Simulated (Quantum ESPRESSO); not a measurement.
## Collinear magnetic orders of LaCo2P2 with Quantum ESPRESSO

Aim: find out which collinear order of LaCo2P2 costs least.

Main program and level: Quantum ESPRESSO 7.5; PBEsol; plane waves with GBRV 1.5 PBEsol potentials, no spin-orbit coupling.

**What experiment says.**

“Co-existence of short- and long-range magnetic order in LaCo2P2” (2021, arxiv:2107.02560) quotes from earlier work for LaCo2P2, tetragonal ThCr2Si2-type (polycrystalline, earlier study): moment (ordered moment per Co, perpendicular to [001]) 0.44 ± 0.03 μB [Literature value from an earlier neutron study; in-plane direction not resolved by powder …].

### 1. Set-up

It takes space group I4/mmm (No. 139, tetragonal). Conventional cell: a = 3.800 Å, b = 3.800 Å, c = 11.014 Å, α = 90.00°, β = 90.00°, γ = 90.00°. Nearest to La lie 8 P at 3.15 Å and 8 Co at 3.35 Å. Co has 4 P at 2.20 Å and 4 Co at 2.69 Å and 4 La at 3.35 Å nearest. Nearest to P lie 4 Co at 2.20 Å and 4 La at 3.15 Å. Farther neighbours are not listed.

Structure file:

```cif
data_structure
_symmetry_space_group_name_H-M 'I4/mmm'
_symmetry_Int_Tables_number 139
_cell_length_a 3.8004
_cell_length_b 3.8004
_cell_length_c 11.0141
_cell_angle_alpha 90.000
_cell_angle_beta 90.000
_cell_angle_gamma 90.000
_cell_volume 159.08
loop_
_atom_site_label
_atom_site_type_symbol
_atom_site_symmetry_multiplicity
_atom_site_Wyckoff_symbol
_atom_site_fract_x
_atom_site_fract_y
_atom_site_fract_z
_atom_site_occupancy
La1 La 2 a 0.00000 0.00000 0.00000 1
Co1 Co 4 d 0.00000 0.50000 0.25000 1
P1 P 4 e 0.00000 0.00000 0.35035 1
```

The cell comes from Materials Project 2023-11-01, a database of computed structures, and need not be the stable phase.

### 2. Run 1 (ferro ++)

The signs are those of the starting moments on the seeded atoms, the atoms that are given a moment.

Contents of pw.in:

```
&CONTROL
  calculation = 'scf'
  prefix = 'pwscf'
  outdir = './tmp'
  pseudo_dir = './pseudo'
  disk_io = 'nowf'
/
&SYSTEM
  ibrav = 0
  celldm(1) = 8
  nat = 5
  ntyp = 3
  ecutwfc = 40
  ecutrho = 280
  nbnd = 39
  occupations = 'smearing'
  smearing = 'fd'
  degauss = 0.00734986
  nspin = 2
  starting_magnetization(1) = 0
  starting_magnetization(2) = 0.1176
  starting_magnetization(3) = 0
/
&ELECTRONS
  conv_thr = 1d-08
  electron_maxstep = 150
  mixing_beta = 0.3
/
ATOMIC_SPECIES
La    138.9055 la_pbesol_v1.uspp.F.UPF
Co     58.9332 co_pbesol_v1.2.uspp.F.UPF
P      30.9738 p_pbesol_v1.5.uspp.F.UPF
CELL_PARAMETERS alat
  -0.4488546757941    0.4488546757941    1.3008520395518
   0.4488546757941   -0.4488546757941    1.3008520395518
   0.4488546757941    0.4488546757941   -1.3008520395518
ATOMIC_POSITIONS crystal
La      0.0000000000    0.0000000000    0.0000000000
Co      0.7500000000    0.2500000000    0.5000000000
Co      0.2500000000    0.7500000000    0.5000000000
P       0.3503490900    0.3503490900    0.0000000000
P       0.6496509100    0.6496509100    0.0000000000
K_POINTS automatic
14 14 14 0 0 0
```

Launch:

```bash
$ OMP_NUM_THREADS=1 mpirun -n 4 pw.x -nk 4 -in pw.in > pw.out
```

What it wrote:

```text
Program PWSCF v.7.5 starts

     Message from routine setup:
     using ibrav=0 with symmetry is DISCOURAGED, use correct ibrav instead

     K-points division:     npool     =       4
     Subspace diagonalization in iterative solution of the eigenvalue problem:

     G-vector sticks info
     --------------------
     sticks:   dense  smooth     PW     G-vecs:    dense   smooth      PW
     Sum        2353    1353    485                42319    18365    4009

     Using Slab Decomposition

     bravais-lattice index     =            0
     lattice parameter (alat)  =       8.0000  a.u.
     unit-cell volume          =     536.7467 (a.u.)^3
     number of atoms/cell      =            5
     number of atomic types    =            3
     number of electrons       =        55.00
     number of Kohn-Sham states=           39
     kinetic-energy cutoff     =      40.0000  Ry
     charge density cutoff     =     280.0000  Ry
     scf convergence threshold =      1.0E-08
     mixing beta               =       0.3000
     number of iterations used =            8  plain     mixing
     Exchange-correlation= SLA  PW   PSX  PSC
                           (   1   4  10   8   0   0   0)

     celldm(1)=   8.000000  celldm(2)=   0.000000  celldm(3)=   0.000000
     celldm(4)=   0.000000  celldm(5)=   0.000000  celldm(6)=   0.000000

     crystal axes: (cart. coord. in units of alat)
               a(1) = (  -0.448855   0.448855   1.300852 )
               a(2) = (   0.448855  -0.448855   1.300852 )
               a(3) = (   0.448855   0.448855  -1.300852 )

     reciprocal axes: (cart. coord. in units 2 pi/alat)
               b(1) = ( -0.000000  1.113946  0.384363 )
               b(2) = (  1.113946 -0.000000  0.384363 )
               b(3) = (  1.113946  1.113946  0.000000 )

     PseudoPot. # 1 for La read from file:
     la_pbesol_v1.uspp.F.UPF
     Pseudo is Ultrasoft + core correction, Zval = 11.0
     Generated by new atomic code, or converted to UPF format
     Using radial grid of  995 points,  8 beta functions with:
                l(1) =   0
                l(2) =   0
                l(3) =   1
                l(4) =   1
                l(5) =   2
                l(6) =   2
                l(7) =   3
                l(8) =   3
     Q(r) pseudized with  8 coefficients,  rinner =    1.700   1.700   1.700
                                                       1.700   1.700   1.700
                                                       1.700

     PseudoPot. # 2 for Co read from file:
     co_pbesol_v1.2.uspp.F.UPF
     Pseudo is Ultrasoft + core correction, Zval = 17.0
     Generated by new atomic code, or converted to UPF format
     Using radial grid of  863 points,  6 beta functions with:
                l(1) =   0
                l(2) =   0
                l(3) =   1
                l(4) =   1
                l(5) =   2
                l(6) =   2
     Q(r) pseudized with  8 coefficients,  rinner =    1.200   1.200   1.200
                                                       1.200   1.200

     PseudoPot. # 3 for P  read from file:
     p_pbesol_v1.5.uspp.F.UPF
     Pseudo is Ultrasoft + core correction, Zval =  5.0
     Generated by new atomic code, or converted to UPF format
     Using radial grid of  903 points,  6 beta functions with:
                l(1) =   0
                l(2) =   0
                l(3) =   1
                l(4) =   1
                l(5) =   2
                l(6) =   2
     Q(r) pseudized with  8 coefficients,  rinner =    1.300   1.300   1.300
                                                       1.300   1.300

     atomic species   valence    mass     pseudopotential
     La               11.00   138.90550     La( 1.00)
     Co               17.00    58.93320     Co( 1.00)
     P                 5.00    30.97380     P ( 1.00)

     Starting magnetic structure
     atomic species   magnetization
     La              0.000
     Co              0.118
     P               0.000

     16 Sym. Ops., with inversion, found

   Cartesian axes

     site n.     atom                  positions (alat units)
         1        La     tau(   1) = (   0.0000000   0.0000000   0.0000000  )
         2        Co     tau(   2) = (   0.0000000   0.4488547   0.6504260  )
         3        Co     tau(   3) = (   0.4488547   0.0000000   0.6504260  )
         4        P      tau(   4) = (   0.0000000   0.0000000   0.9115047  )
         5        P      tau(   5) = (  -0.0000000  -0.0000000   1.6901994  )

     number of k points=   244  Fermi-Dirac smearing, width (Ry)=  0.0073

     Number of k-points >= 100: set verbosity='high' to print them.

     Dense  grid:    42319 G-vectors     FFT dimensions: (  64,  64,  64)

     Smooth grid:    18365 G-vectors     FFT dimensions: (  48,  48,  48)

     Check: negative core charge=   -0.000019
     Generating pointlists ...
     new r_m :   0.3072 (alat units)  2.4574 (a.u.) for type    1
     new r_m :   0.2142 (alat units)  1.7136 (a.u.) for type    2
     new r_m :   0.2142 (alat units)  1.7136 (a.u.) for type    3

     Initial potential from superposition of free atoms

     starting charge      52.9703, renormalised to      55.0000

     negative rho (up, down):  3.958E-02 3.959E-02
     Starting wfcs are   54 randomized atomic wfcs

     Self-consistent Calculation

     iteration #  1     ecut=    40.00 Ry     beta= 0.30
     Davidson diagonalization with overlap
     ethr =  1.00E-02,  avg # of iterations =  3.2

     negative rho (up, down):  1.532E-02 1.299E-02

     total energy              =    -717.73158574 Ry
     estimated scf accuracy    <      30.96237006 Ry

     total magnetization       =     1.92 Bohr mag/cell
     absolute magnetization    =     2.51 Bohr mag/cell

     iteration #  2     ecut=    40.00 Ry     beta= 0.30
     Davidson diagonalization with overlap
     ethr =  1.00E-02,  avg # of iterations =  4.5

     negative rho (up, down):  1.734E-02 1.515E-02

     total energy              =    -729.27867104 Ry
     estimated scf accuracy    <      41.42807561 Ry

     total magnetization       =     0.12 Bohr mag/cell
     absolute magnetization    =     0.20 Bohr mag/cell

     iteration #  3     ecut=    40.00 Ry     beta= 0.30
     Davidson diagonalization with overlap
     ethr =  1.00E-02,  avg # of iterations =  2.0

     negative rho (up, down):  2.036E-02 1.844E-02

     total energy              =    -729.20877003 Ry
     estimated scf accuracy    <       8.83188198 Ry

     total magnetization       =     0.44 Bohr mag/cell
     absolute magnetization    =     0.55 Bohr mag/cell

     [... further iterations left out ...]

     iteration # 17     ecut=    40.00 Ry     beta= 0.30
     Davidson diagonalization with overlap
     ethr =  3.95E-09,  avg # of iterations =  2.9

     negative rho (up, down):  2.591E-02 2.619E-02

     total energy              =    -730.08247607 Ry
     estimated scf accuracy    <       0.00000197 Ry

     total magnetization       =     0.97 Bohr mag/cell
     absolute magnetization    =     1.07 Bohr mag/cell

     iteration # 18     ecut=    40.00 Ry     beta= 0.30
     Davidson diagonalization with overlap
     ethr =  3.58E-09,  avg # of iterations =  1.7

     negative rho (up, down):  2.590E-02 2.617E-02

     total energy              =    -730.08247635 Ry
     estimated scf accuracy    <       0.00000044 Ry

     total magnetization       =     0.96 Bohr mag/cell
     absolute magnetization    =     1.06 Bohr mag/cell

     iteration # 19     ecut=    40.00 Ry     beta= 0.30
     Davidson diagonalization with overlap
     ethr =  8.00E-10,  avg # of iterations =  2.9

     negative rho (up, down):  2.590E-02 2.617E-02

     total energy              =    -730.08247646 Ry
     estimated scf accuracy    <       0.00000003 Ry

     total magnetization       =     0.96 Bohr mag/cell
     absolute magnetization    =     1.06 Bohr mag/cell

     iteration # 20     ecut=    40.00 Ry     beta= 0.30
     Davidson diagonalization with overlap
     ethr =  5.62E-11,  avg # of iterations =  4.5

     negative rho (up, down):  2.591E-02 2.617E-02

     Magnetic moment per site  (integrated on atomic sphere of radius R)
     atom   1 (R=0.307)  charge=  8.3854  magn=  0.0115
     atom   2 (R=0.214)  charge= 15.0448  magn=  0.4629
     atom   3 (R=0.214)  charge= 15.0448  magn=  0.4629
     atom   4 (R=0.214)  charge=  2.4758  magn=  0.0042
     atom   5 (R=0.214)  charge=  2.4758  magn=  0.0042

     End of self-consistent calculation

     Number of k-points >= 100: set verbosity='high' to print the bands.

     the Fermi energy is    14.2859 ev

!    total energy              =    -730.08247647 Ry
     estimated scf accuracy    <          6.0E-09 Ry
     smearing contrib. (-TS)   =      -0.00925316 Ry
     internal energy E=F+TS    =    -730.07322332 Ry

     The total energy is F=E-TS. E is the sum of the following terms:
     one-electron contribution =    -530.05002027 Ry
     hartree contribution      =     295.02483616 Ry
     xc contribution           =    -125.76593965 Ry
     ewald contribution        =    -369.28209956 Ry

     total magnetization       =     0.96 Bohr mag/cell
     absolute magnetization    =     1.06 Bohr mag/cell

     convergence has been achieved in  20 iterations

=------------------------------------------------------------------------------=
   JOB DONE.
=------------------------------------------------------------------------------=
```

Wall time 33 min (4 MPI ranks of Intel Xeon at 2.50GHz (Skylake/Cascade Lake), shared host); peak memory 1.6 GiB.

Spin moment in the atom's sphere by atom:

```tsv
atom	spin moment in the atom's sphere (μB)
La1	0.011
Co2	0.463
Co3	0.463
P4	0.004
P5	0.004
```

Read from the output:

```
smearing term TS       : 0.1259 eV
magnetization          : 0.961 μB
absolute magnetization : 1.06 μB
final state            : ferromagnetic
```

### 3. Run 2, typed as antiferro +−

Edit pw.in of step 2 so:

```diff
@@ -11,6 +11,6 @@
   nat = 5
-  ntyp = 3
+  ntyp = 4
   ecutwfc = 40
   ecutrho = 280
-  nbnd = 39
+  nbnd = 37
   occupations = 'smearing'
@@ -21,3 +21,4 @@
   starting_magnetization(2) = 0.1176
-  starting_magnetization(3) = 0
+  starting_magnetization(3) = -0.1176
+  starting_magnetization(4) = 0
 /
@@ -30,3 +31,4 @@
 La    138.9055 la_pbesol_v1.uspp.F.UPF
-Co     58.9332 co_pbesol_v1.2.uspp.F.UPF
+Co1    58.9332 co_pbesol_v1.2.uspp.F.UPF
+Co2    58.9332 co_pbesol_v1.2.uspp.F.UPF
 P      30.9738 p_pbesol_v1.5.uspp.F.UPF
@@ -38,4 +40,4 @@
 La      0.0000000000    0.0000000000    0.0000000000
-Co      0.7500000000    0.2500000000    0.5000000000
-Co      0.2500000000    0.7500000000    0.5000000000
+Co1     0.7500000000    0.2500000000    0.5000000000
+Co2     0.2500000000    0.7500000000    0.5000000000
 P       0.3503490900    0.3503490900    0.0000000000
```

What it wrote:

```text
[banner, memory and clock lines left out]
Program PWSCF v.7.5 starts

     Message from routine setup:
     using ibrav=0 with symmetry is DISCOURAGED, use correct ibrav instead

     bravais-lattice index     =            0
     lattice parameter (alat)  =       8.0000  a.u.
     unit-cell volume          =     536.7467 (a.u.)^3
     number of atoms/cell      =            5
     number of atomic types    =            4
     number of electrons       =        55.00
     number of Kohn-Sham states=           37
     kinetic-energy cutoff     =      40.0000  Ry
     charge density cutoff     =     280.0000  Ry
     scf convergence threshold =      1.0E-08
     mixing beta               =       0.3000
     number of iterations used =            8  plain     mixing
     Exchange-correlation= SLA  PW   PSX  PSC
                           (   1   4  10   8   0   0   0)

     celldm(1)=   8.000000  celldm(2)=   0.000000  celldm(3)=   0.000000
     celldm(4)=   0.000000  celldm(5)=   0.000000  celldm(6)=   0.000000

     crystal axes: (cart. coord. in units of alat)
               a(1) = (  -0.448855   0.448855   1.300852 )
               a(2) = (   0.448855  -0.448855   1.300852 )
               a(3) = (   0.448855   0.448855  -1.300852 )

     reciprocal axes: (cart. coord. in units 2 pi/alat)
               b(1) = ( -0.000000  1.113946  0.384363 )
               b(2) = (  1.113946 -0.000000  0.384363 )
               b(3) = (  1.113946  1.113946  0.000000 )

     PseudoPot. # 1 for La read from file:
     la_pbesol_v1.uspp.F.UPF
     Pseudo is Ultrasoft + core correction, Zval = 11.0

     PseudoPot. # 2 for Co read from file:
     co_pbesol_v1.2.uspp.F.UPF
     Pseudo is Ultrasoft + core correction, Zval = 17.0

     PseudoPot. # 3 for Co read from file:
     co_pbesol_v1.2.uspp.F.UPF
     Pseudo is Ultrasoft + core correction, Zval = 17.0

     PseudoPot. # 4 for P  read from file:
     p_pbesol_v1.5.uspp.F.UPF
     Pseudo is Ultrasoft + core correction, Zval =  5.0

     atomic species   valence    mass     pseudopotential
     La               11.00   138.90550     La( 1.00)
     Co1              17.00    58.93320     Co( 1.00)
     Co2              17.00    58.93320     Co( 1.00)
     P                 5.00    30.97380     P ( 1.00)

     Starting magnetic structure
     atomic species   magnetization
     La              0.000
     Co1             0.118
     Co2            -0.118
     P               0.000

      8 Sym. Ops. (no inversion) found

   Cartesian axes

     site n.     atom                  positions (alat units)
         1        La     tau(   1) = (   0.0000000   0.0000000   0.0000000  )
         2        Co1    tau(   2) = (   0.0000000   0.4488547   0.6504260  )
         3        Co2    tau(   3) = (   0.4488547   0.0000000   0.6504260  )
         4        P      tau(   4) = (   0.0000000   0.0000000   0.9115047  )
         5        P      tau(   5) = (  -0.0000000  -0.0000000   1.6901994  )

     number of k points=   244  Fermi-Dirac smearing, width (Ry)=  0.0073

     Number of k-points >= 100: set verbosity='high' to print them.

     Dense  grid:    42319 G-vectors     FFT dimensions: (  64,  64,  64)

     Smooth grid:    18365 G-vectors     FFT dimensions: (  48,  48,  48)

     Check: negative core charge=   -0.000019
     Generating pointlists ...
     new r_m :   0.3072 (alat units)  2.4574 (a.u.) for type    1
     new r_m :   0.2142 (alat units)  1.7136 (a.u.) for type    2
     new r_m :   0.2142 (alat units)  1.7136 (a.u.) for type    3
     new r_m :   0.2142 (alat units)  1.7136 (a.u.) for type    4

     Initial potential from superposition of free atoms

     starting charge      52.9703, renormalised to      55.0000

     negative rho (up, down):  3.959E-02 3.959E-02
     Starting wfcs are   54 randomized atomic wfcs

     Self-consistent Calculation

     iteration #  1     ecut=    40.00 Ry     beta= 0.30
     Davidson diagonalization with overlap
     ethr =  1.00E-02,  avg # of iterations =  3.3

     negative rho (up, down):  1.153E-02 1.153E-02

     total energy              =    -716.86355444 Ry
     estimated scf accuracy    <      32.65482265 Ry

     total magnetization       =     0.00 Bohr mag/cell
     absolute magnetization    =     2.57 Bohr mag/cell

     iteration #  2     ecut=    40.00 Ry     beta= 0.30
     Davidson diagonalization with overlap
     ethr =  1.00E-02,  avg # of iterations =  4.7

     negative rho (up, down):  1.375E-02 1.375E-02

     total energy              =    -729.40765235 Ry
     estimated scf accuracy    <      43.20660052 Ry

     total magnetization       =     0.00 Bohr mag/cell
     absolute magnetization    =     0.20 Bohr mag/cell

     [... further iterations left out ...]

     iteration # 30     ecut=    40.00 Ry     beta= 0.30
     Davidson diagonalization with overlap
     ethr =  1.51E-10,  avg # of iterations =  1.6

     negative rho (up, down):  2.595E-02 2.595E-02

     total energy              =    -730.08121195 Ry
     estimated scf accuracy    <       0.00000001 Ry

     total magnetization       =     0.00 Bohr mag/cell
     absolute magnetization    =     0.00 Bohr mag/cell

     iteration # 31     ecut=    40.00 Ry     beta= 0.30
     Davidson diagonalization with overlap
     ethr =  2.15E-11,  avg # of iterations =  4.8

     negative rho (up, down):  2.595E-02 2.595E-02

     Magnetic moment per site  (integrated on atomic sphere of radius R)
     atom   1 (R=0.307)  charge=  8.3858  magn= -0.0000
     atom   2 (R=0.214)  charge= 15.0468  magn=  0.0001
     atom   3 (R=0.214)  charge= 15.0468  magn=  0.0001
     atom   4 (R=0.214)  charge=  2.4747  magn= -0.0000
     atom   5 (R=0.214)  charge=  2.4747  magn= -0.0000

     End of self-consistent calculation

     Number of k-points >= 100: set verbosity='high' to print the bands.

     the Fermi energy is    14.3084 ev

!    total energy              =    -730.08121195 Ry
     estimated scf accuracy    <          3.2E-09 Ry
     smearing contrib. (-TS)   =      -0.01249289 Ry
     internal energy E=F+TS    =    -730.06871907 Ry

     The total energy is F=E-TS. E is the sum of the following terms:
     one-electron contribution =    -530.07786690 Ry
     hartree contribution      =     295.04620889 Ry
     xc contribution           =    -125.75496150 Ry
     ewald contribution        =    -369.28209956 Ry

     total magnetization       =     0.00 Bohr mag/cell
     absolute magnetization    =     0.00 Bohr mag/cell

     convergence has been achieved in  31 iterations
```

The job ended after 38 min (4 MPI ranks; peak memory 1.6 GiB; 2.4 h of CPU time).

Spin moment in the atom's sphere by atom:

```tsv
atom	spin moment in the atom's sphere (μB)
La1	0.0000
Co2	0.0001
Co3	0.0001
P4	0.0000
P5	0.0000
```

Numbers from this step:

```yaml
smearing_term_ts: 0.1700 eV
magnetization: 0 μB
absolute_magnetization: 0 μB
final_state: non-magnetic
```

### 4. Ranking

An order is kept where moments of 0.15 μB or more survive with the typed signs; meshes match where a doubled cell samples the same k points as the first cell.

Orders:

```tsv
start	final state	typed order kept	energy over the lowest (meV a seeded atom)	largest site moment (μB)	net moment (μB a cell of the first run)	mesh matched	CPU time (s)
ferro ++	ferromagnetic	yes	0	0.4629	0.9613	yes	6702
antiferro +-	non-magnetic	no	8.602	0	0	yes	8670
```

### 5. Outcome

| Item | Value |
| --- | --- |
| lowest state found | ferromagnetic (from ferro ++) |
| largest site moment | 0.463 μB |
| state without moments | 8.60 meV a seeded atom higher |

**Reading.** At this level spin polarisation gains little. 1 start lost its moments. This is the lowest of 2 collinear or spinless starts, no proof of the ground state. A computed site moment is spin alone and hangs on the region that is counted: the program's spheres do not touch and miss the tail of the moment. Measured moments hold any orbital part as well, and belong to the order of the sample, which need not be the order of this run. Energies are free energies at an electronic temperature of 1160 K, which lowers moments and differences where the moments are itinerant.

Calculation against experiment:

| quantity | measured | in the sphere |
| --- | --- | --- |
| moment (Co) (μB) | 0.44 | 0.46 (+5.2 %) |

Measured values from arxiv:2107.02560 (2021).

Verdict: The moment is off by +5.2 %. No cell relaxation is part of this session.

[Logs and program files are shortened in this print: banners, set-up blocks, solver, clock and traceback lines can be left out without a mark of their own.]

[Logs are printed without paths, hosts, clocks, repeated set-up lines and the standing remarks that a program may print on its own settings, such as how far it seeks lower states.]

[Hosts, paths, dates, database ids (printed as entryN), source tags and the programs' standing remarks are cut or masked in the printed files.]

[Where a cell is said to come from a database of computed structures, the database is the Materials Project.]
